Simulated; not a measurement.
# Tc of Al (Fm-3m) from its phonons, part 2 of 2

Each step names its level of theory.

So far, log mean phonon energy ħω_log (meV): step 2 (electron–phonon run: r2SCAN at its own relaxed cell) 27.7.

### Step 3. Resistivity: phonons taken to their low-smearing limit

The phonons between the solved wavevectors can be interpolated plainly or with the electrons' self-energy, which keeps Kohn anomalies.

This step: DFT PBE, scalar-relativistic, plane waves, PAW.

input.yaml

```yaml
crystal:
  lattice:
    - [0.0, 2.0221356488, 2.0221356488]
    - [2.0221356488, 0.0, 2.0221356488]
    - [2.0221356488, 2.0221356488, 0.0]
  atoms:
    - { symbol: Al, position: [0.0, 0.0, 0.0] }
kpoints:
  mp_grid: { grid: [18, 18, 18] }
hamiltonian:
  xc: pbe
scf:
  occupations: { method: methfessel_paxton, width: 0.2 }
output:
  eigenvalues: true
phonons:
  method: dfpt
  qmesh: [6, 6, 6]
  temperatures: { t_max: 1000, t_step: 50 }
  qpath:
    path:
      - [[0.0, 0.0, 0.0], [0.5, 0.0, 0.5], [0.625, 0.25, 0.625]]
      - [[0.375, 0.375, 0.75], [0.0, 0.0, 0.0], [0.5, 0.5, 0.5], [0.5, 0.25, 0.75], [0.5, 0.0, 0.5]]
    npoints: 6
  electrical_resistivity:
    mesh: [24, 24, 24]
    temperatures: [20.0, 50.0, 80.0, 100.0, 150.0, 200.0, 273.0, 300.0, 400.0, 500.0, 600.0, 800.0]
  superconductivity: { mesh: [24, 24, 24] }
  electron_occupations: {}
```

Started as:

```sh
dft run input.yaml --threads 16 --pin off --max-ram 122880MiB --backend cuda --events-out ev --progress --plain --runs-dir out
```

Numbers of over 12 decimals in the logs are rounded to 6 here.

The program printed:

```text
[...]
Crystal: 1 atoms, lattice volume = 16.537 Å³
Basis set: ecut = 420 eV, 331 PW (Γ), exchange–correlation on 40×40×40 points (8 copies of the dense FFT grid, shifted against one another)
Bands: 6, of which v1, the nominal top of the filled ones, is band 2 counted from 1 (1 counted from 0)
Symmetry: 48 space group operations
k-points: 195 of 5832
[...]
SCF iter   1: F=—  HF=-537.500191 eV  |F-HF|=—  |Δ(HF+E_count)|=         —  Δρ=4.64e-4  dr2=1.03e-5  ethr=1.77e-3  ⟨swp⟩=4.5  Hψ=9575  notcnv=0
[...]
SCF iter   2: F=—  HF=-537.500221 eV  |F-HF|=—  |Δ(HF+E_count)|=   2.97e-5  S|Δr|=    0.00e0  Δρ=2.36e-4  dr2=2.63e-6  ethr=3.42e-7  ⟨swp⟩=1.9  Hψ=2975  notcnv=0
[...]
SCF iter   5: F=-537.500228 eV  HF=-537.500228 eV  |F-HF|=3.41e-13  |Δ(HF+E_count)|=  1.69e-11  S|Δr|=    0.00e0  Δρ=4.65e-8  dr2=1.69e-13  ethr=1.00e-12  ⟨swp⟩=4.1  Hψ=6466  notcnv=0
SCF 1 converged in 5 iterations: F = -537.500228 eV  dr2 = 1.69e-13
[...]
NSCF: frozen V_eff on 195 k-points, pencils in batches of 32, up to order 24
[...]
NSCF: frozen V_eff on 195 k-points
[...]
DFPT response loops at q = (0, 0, 0) (fractional): preconditioner auto → Kerker (q_TF=auto, 2.053 Å⁻¹) (partly filled bands, converged f_vac=0.000); β = 1.00, the filter's whole step (`scf.mixing.beta` (0.50) is not read by the response loops under this deck's `scf.mixing.preconditioner`; to damp them name `kerker` or `kerker_dos`, under which they read `scf.mixing.beta`, and type it under 1.00, their step now; both keys bind the ground state too); Anderson in place of MSR1; while a model of the screening serves, it and β = 1 on shorter waves in the place of filter and β
[...]
SCF 2 converged in 5 iterations: F = -537.500228 eV  dr2 = 1.85e-13
[...]
SCF converged after 5 iterations
[...]
vibrations of 216 cells: unjudged by the run; compare a larger repeat
[...]
the phonons at fermi_dirac 0.1 eV with the self-energy from electron–hole pairs on 24×24×24 points, each step in 2 parts for a fine mesh, relative to a high Fermi–Dirac smearing of 2.387 eV (with one as wide about the Fermi level of the force constants' own smearing, their change differs by 0.4 % of the smaller change): λ moves by -1.7 % from that by Fourier interpolation alone
  a lower smearing would change λ by some 0.0 %
--- Superconductivity: potentials and phonons of a 6×6×6 supercell, these at fermi_dirac 0.1 eV ---
           mesh         λ    ħω_log (meV)  μ* declared at (meV)
       24×24×24    0.4403          24.203               27.605
       12×12×12    0.3955          24.856               27.930
          6×6×6    0.3799          25.954               28.323
  λ by the species' shares of the modes' patterns: Al 0.4403
[...]
0.08      2.800         2.854         2.618         2.618         2.745         2.744          2.745
      0.10      1.953         1.988         1.767         1.767         1.878         1.877          1.877
      0.12      1.278         1.299         1.119         1.119         1.212         1.211          1.211
      0.13      1.004         1.020         0.866         0.866         0.948         0.948          0.948
      0.14      0.771         0.782         0.655         0.655         0.728         0.728          0.728
      0.16      0.417         0.422         0.346         0.346         0.399         0.399          0.399
      0.20      0.073         0.074    none_found    none_found    none_found    none_found     none_found
  none_found: no transition down to 0.1 K
[...]
vibrations of 216 cells: unjudged by the run; compare a larger repeat
[...]
a lower smearing would change λ by some 0.0 %
```

Run time: 53 s. Hardware: 1 × NVIDIA GB200 with 16 threads of Arm Neoverse V2, shared host; peak memory 3.2 GiB.

This step gave:

* volume per atom: 16.54 Å³/atom
* zero-point energy: 0.03794 eV/cell
* highest frequency, solved or plainly interpolated: 315.9 cm⁻¹
* Debye temperature (second moment): 396 K
* resistivity at 300 K: 2.511 μΩ cm
* coupling constant λ: 0.4403
* density of states at the Fermi level: 0.2033 states/eV a spin and cell
* log mean phonon energy ħω_log: 24.2 meV
* transport coupling constant λ_tr: 0.3602, 0.3602, 0.3602 (xx, yy, zz)
* Drude plasma energy: 12.54, 12.54, 12.54 eV (xx, yy, zz)
* resistivity times mean free path: 4.996, 4.996, 4.996 × 10⁻¹⁶ Ω m² (xx, yy, zz)
* second-moment phonon energy ħω₂: 27.61 meV
* coupling λ by branch: 0.0979, 0.131, 0.211 (branches by rank of frequency)

An empty cell: under 1 mK by a formula, or no transition down to the floor of the Eliashberg search. Transition temperatures:

```tsv
μ*	McMillan Tc (K)	Allen–Dynes Tc (K)	isotropic Fermi-surface Tc (K)	isotropic full bandwidth Tc (K)	anisotropic Fermi-surface Tc (K)	anisotropic full bandwidth Tc (K)	anisotropic narrow window Tc (K)
0.08	2.8	2.85	2.62	2.62	2.75	2.74	2.74
0.1	1.95	1.99	1.77	1.77	1.88	1.88	1.88
0.12	1.28	1.3	1.12	1.12	1.21	1.21	1.21
0.13	1	1.02	0.866	0.866	0.948	0.948	0.948
0.14	0.771	0.782	0.655	0.655	0.728	0.728	0.728
0.16	0.417	0.422	0.346	0.346	0.399	0.399	0.399
0.2	0.0734	0.0742	-	-	-	-	-
```

### Step 4. Resistivity: the database cell, unrelaxed

The base functional is run at the starting cell, unrelaxed, so that the lattice constant is the database's and not the functional's.

Edit input.yaml of step 3 so:

```diff
@@ -2,5 +2,5 @@
   lattice:
-    - [0.0, 2.0221356488, 2.0221356488]
-    - [2.0221356488, 0.0, 2.0221356488]
-    - [2.0221356488, 2.0221356488, 0.0]
+    - [0.0, 2.024805, 2.024805]
+    - [2.024805, 0.0, 2.024805]
+    - [2.024805, 2.024805, 0.0]
   atoms:
@@ -28,2 +28 @@
   superconductivity: { mesh: [24, 24, 24] }
-  electron_occupations: {}
```

The program printed:

```text
[...]
Crystal: 1 atoms, lattice volume = 16.603 Å³
Basis set: ecut = 420 eV, 331 PW (Γ), exchange–correlation on 40×40×40 points (8 copies of the dense FFT grid, shifted against one another)
Bands: 6, of which v1, the nominal top of the filled ones, is band 2 counted from 1 (1 counted from 0)
Symmetry: 48 space group operations
k-points: 195 of 5832
[...]
SCF iter   1: F=—  HF=-537.500049 eV  |F-HF|=—  |Δ(HF+E_count)|=         —  Δρ=4.59e-4  dr2=1.00e-5  ethr=1.77e-3  ⟨swp⟩=4.5  Hψ=9574  notcnv=0
[...]
SCF iter   2: F=—  HF=-537.500078 eV  |F-HF|=—  |Δ(HF+E_count)|=   2.91e-5  S|Δr|=    0.00e0  Δρ=2.34e-4  dr2=2.58e-6  ethr=3.34e-7  ⟨swp⟩=1.9  Hψ=2979  notcnv=0
[...]
SCF iter   5: F=-537.500085 eV  HF=-537.500085 eV  |F-HF|=3.41e-13  |Δ(HF+E_count)|=  1.08e-11  S|Δr|=    0.00e0  Δρ=3.86e-8  dr2=1.14e-13  ethr=1.00e-12  ⟨swp⟩=4.2  Hψ=6473  notcnv=0
SCF 1 converged in 5 iterations: F = -537.500085 eV  dr2 = 1.14e-13
[...]
SCF 2 converged in 5 iterations: F = -537.500085 eV  dr2 = 1.25e-13
[...]
SCF converged after 5 iterations
[...]
vibrations of 216 cells: unjudged by the run; compare a larger repeat
[...]
--- Superconductivity: potentials and phonons of a 6×6×6 supercell ---
           mesh         λ    ħω_log (meV)  μ* declared at (meV)
       24×24×24    0.4465          24.000               27.385
       12×12×12    0.4006          24.662               27.712
          6×6×6    0.3846          25.744               28.097
  λ by the species' shares of the modes' patterns: Al 0.4465
[...]
0.08      2.939         2.998         2.753         2.753         2.883         2.882          2.882
      0.10      2.071         2.109         1.876         1.876         1.991         1.990          1.991
      0.12      1.373         1.396         1.204         1.204         1.300         1.300          1.300
      0.13      1.087         1.105         0.938         0.939         1.025         1.025          1.025
      0.14      0.842         0.855         0.716         0.716         0.793         0.793          0.793
      0.16      0.466         0.472         0.387         0.387         0.444         0.444          0.444
      0.20      0.089         0.090    none_found    none_found    none_found    none_found     none_found
  none_found: no transition down to 0.1 K
[...]
vibrations of 216 cells: unjudged by the run; compare a larger repeat
[...]
```

Elapsed: 44 s, on 1 × NVIDIA GB200 with 16 threads; peak memory 3.6 GiB.

This step gave:

- volume per atom: 16.60 Å³/atom
- zero-point energy: 0.03762 eV/cell
- highest frequency, solved or plainly interpolated: 313.4 cm⁻¹
- Debye temperature (second moment): 392 K
- resistivity at 300 K: 2.547 μΩ cm
- coupling constant λ: 0.4465
- density of states at the Fermi level: 0.204 states/eV a spin and cell
- log mean phonon energy ħω_log: 24 meV
- transport coupling constant λ_tr: 0.365, 0.365, 0.365 (xx, yy, zz)
- Drude plasma energy: 12.55, 12.55, 12.55 eV (xx, yy, zz)
- resistivity times mean free path: 4.994, 4.994, 4.994 × 10⁻¹⁶ Ω m² (xx, yy, zz)
- second-moment phonon energy ħω₂: 27.39 meV
- coupling λ by branch: 0.0996, 0.133, 0.214 (branches by rank of frequency)

An empty cell: under 1 mK by a formula, or no transition down to the floor of the Eliashberg search. Transition temperatures:

```tsv
μ*	McMillan Tc (K)	Allen–Dynes Tc (K)	isotropic Fermi-surface Tc (K)	isotropic full bandwidth Tc (K)	anisotropic Fermi-surface Tc (K)	anisotropic full bandwidth Tc (K)	anisotropic narrow window Tc (K)
0.08	2.94	3	2.75	2.75	2.88	2.88	2.88
0.1	2.07	2.11	1.88	1.88	1.99	1.99	1.99
0.12	1.37	1.4	1.2	1.2	1.3	1.3	1.3
0.13	1.09	1.1	0.938	0.939	1.03	1.03	1.03
0.14	0.842	0.855	0.716	0.716	0.793	0.793	0.793
0.16	0.466	0.472	0.387	0.387	0.444	0.444	0.444
0.2	0.0885	0.0896	-	-	-	-	-
```

Eliashberg function α²F against phonon energy; read off at these points:

```tsv
phonon energy (meV)	α²F	α²F tr
1.0	0	0
2.0	5.2e-4	2.1e-4
3.0	0.00234	0.00110
4.0	0.00377	0.00241
5.0	0.00601	0.00434
6.0	0.00898	0.00654
7.0	0.0121	0.00917
8.0	0.0152	0.0122
9.0	0.0184	0.0152
10.0	0.0224	0.0192
11.0	0.0264	0.0238
12.0	0.0305	0.0286
13.0	0.0354	0.0337
14.0	0.0418	0.0406
15.0	0.0497	0.0497
16.0	0.0615	0.0635
17.0	0.112	0.140
18.0	0.134	0.169
19.0	0.150	0.184
20.0	0.167	0.197
21.0	0.182	0.204
22.0	0.194	0.206
23.0	0.218	0.218
23.6	0.252	0.247
24.0	0.208	0.189
25.0	0.180	0.146
26.0	0.165	0.124
27.0	0.177	0.129
28.0	0.194	0.135
29.0	0.213	0.145
30.0	0.231	0.152
31.0	0.238	0.154
32.0	0.202	0.125
33.0	0.217	0.128
34.0	0.398	0.241
35.0	0.696	0.429
35.2	0.715	0.442
36.0	0.603	0.367
37.0	0.337	0.201
38.0	0.205	0.124
```

Anisotropic full-bandwidth solution, weighted at the Fermi level. Gaps:

```tsv
mu*	T (K)	mean gap (meV)	5 % (meV)	95 % (meV)	mean Z
0.1	0.498	0.297	0.255	0.349	1.45
0.1	0.995	0.284	0.243	0.333	1.45
0.1	1.49	0.229	0.196	0.269	1.45
0.1	1.79	0.155	0.133	0.182	1.45
0.13	0.256	0.152	0.128	0.182	1.45
0.13	0.513	0.145	0.122	0.174	1.45
0.13	0.769	0.117	0.0987	0.14	1.45
0.13	0.923	0.0791	0.0667	0.0948	1.45
0.16	0.111	0.0652	0.0534	0.0803	1.45
0.16	0.222	0.0621	0.051	0.0765	1.45
0.16	0.333	0.05	0.0411	0.0615	1.45
0.16	0.399	0.0338	0.0278	0.0416	1.45
```

dTc/da2F against phonon energy:

```tsv
phonon energy (meV)	dTc/da2F (K/meV)
2	-
4	3.93
6	3.14
8	2.63
10	2.26
12	1.99
14	1.77
16	1.59
18	1.45
20	1.32
22	1.22
24	1.13
26	1.05
28	0.979
30	0.917
32	0.861
34	0.812
36	0.766
38	0.726
```

The share of the Fermi-level states by lambda of a state:

```tsv
lambda of a state	share of the Fermi-level states
0.3640	0.0078
0.3730	0
0.3830	0.0216
0.3930	0.0933
0.4020	0.123
0.4120	0.0641
0.4220	0.0963
0.4310	0.0807
0.4410	0.0683
0.4510	0.0597
0.4600	0.0817
0.4700	0.0354
0.4790	0.0479
0.4890	0.0533
0.4990	0.0215
0.5080	0.0296
0.5180	0.0576
0.5280	0.0208
0.5370	0.0128
0.5470	0.0041
0.5570	0.0202
0.5660	1.0e-4
0.5760	0
0.5860	0
```

Twice the integral of α²F/ω over this curve gives λ = 0.45, half of it from below 27.0 meV. Distinct peaks of the Eliashberg function α²F (α²F) stand at 23.6 and 35.2 meV; the one at 35.2 meV is strongest.

### Step 5. Summary of results

```json
{"meshes": "q 6×6×6, k 18×18×18, scattering 24×24×24", "coupling constant λ": "0.447", "log mean phonon energy ħω_log": "24 meV", "Allen–Dynes Tc at μ* = 0.1": "2.11 K", "Allen–Dynes Tc at μ* = 0.13": "1.1 K", "anisotropic Eliashberg Tc at μ* = 0.1": "1.99 K", "anisotropic Eliashberg Tc at μ* = 0.13": "1.03 K"}
```

In the last run (PBE, database cell, q 6×6×6, k 18×18×18, scattering 24×24×24), with λ = 0.45 and ħω_log = 24 meV, Tc at μ* = 0.13 is 1.1 K by McMillan's formula, 1.1 K by Allen and Dynes's and 1.0 K by the anisotropic Eliashberg equations. Allen and Dynes's formula meets the measured 1.2 K at μ* near 0.13. Raising μ* from 0.10 to 0.16 lowers the Allen–Dynes value from 2.1 to 0.47 K. The mean gap at a quarter of Tc gives 2Δ/k_B Tc = 3.43, against 3.53 in weak-coupling theory. The gap spreads from 0.13 to 0.18 meV over nine tenths of the Fermi surface. By the run's own test λ is not converged in the fine mesh: it moves by 10 % between the two finest. The run's transport test calls it not converged in the mesh; ρ(300 K) moves by 7 % in the component that moves most. λ of these runs moves by 9 to 10 % between their two finest meshes, and Tc by more, so small gaps between the runs or to the measured value rank nothing. Over the runs, λ takes the values 0.359, 0.440 and 0.447, in the order shown. μ* is a typed number, phonons are harmonic, and spin fluctuations are left out; at μ* = 0.13 McMillan's formula turns 1 % in λ into about 6.2 % in Tc.

Comparison with the measured values:

| quantity | measured | Allen–Dynes, r2SCAN, q 4×4×4, fine 20×20×20 | Eliashberg, r2SCAN, q 4×4×4, fine 20×20×20 | Allen–Dynes, PBE, q 6×6×6, fine 24×24×24, phonons taken to their low-sme | Eliashberg, PBE, q 6×6×6, fine 24×24×24, phonons taken to their low-sme | Allen–Dynes, PBE, q 6×6×6, fine 24×24×24, database cell | Eliashberg, PBE, q 6×6×6, fine 24×24×24, database cell |
| --- | --- | --- | --- | --- | --- | --- | --- |
| superconducting transition temperature (μ* = 0.13) (kelvin) | 1.2 | 0.23 (-80.4 %) | 0.23 (-81.0 %) | 1.02 (-15.0 %) | 0.95 (-21.0 %) | 1.10 (-8.3 %) | 1.03 (-14.2 %) |

Measured values from arxiv:1310.7405 (2013).

**Verdict.** For the superconducting transition temperature, of the levels listed nearest comes Allen–Dynes, PBE, q 6×6×6, fine 24×24×24, database cell (-8.3 %, fair agreement) and farthest Eliashberg, r2SCAN, q 4×4×4, fine 20×20×20 (-81.0 %, a clear miss). Limits of convergence are named above.

[Logs are printed without paths, hosts, clocks, repeated set-up lines and the standing remarks that a program may print on its own settings, such as how far it seeks lower states.]

[Hosts, paths, dates, database ids (printed as entryN), source tags and the programs' standing remarks are cut or masked in the printed files.]
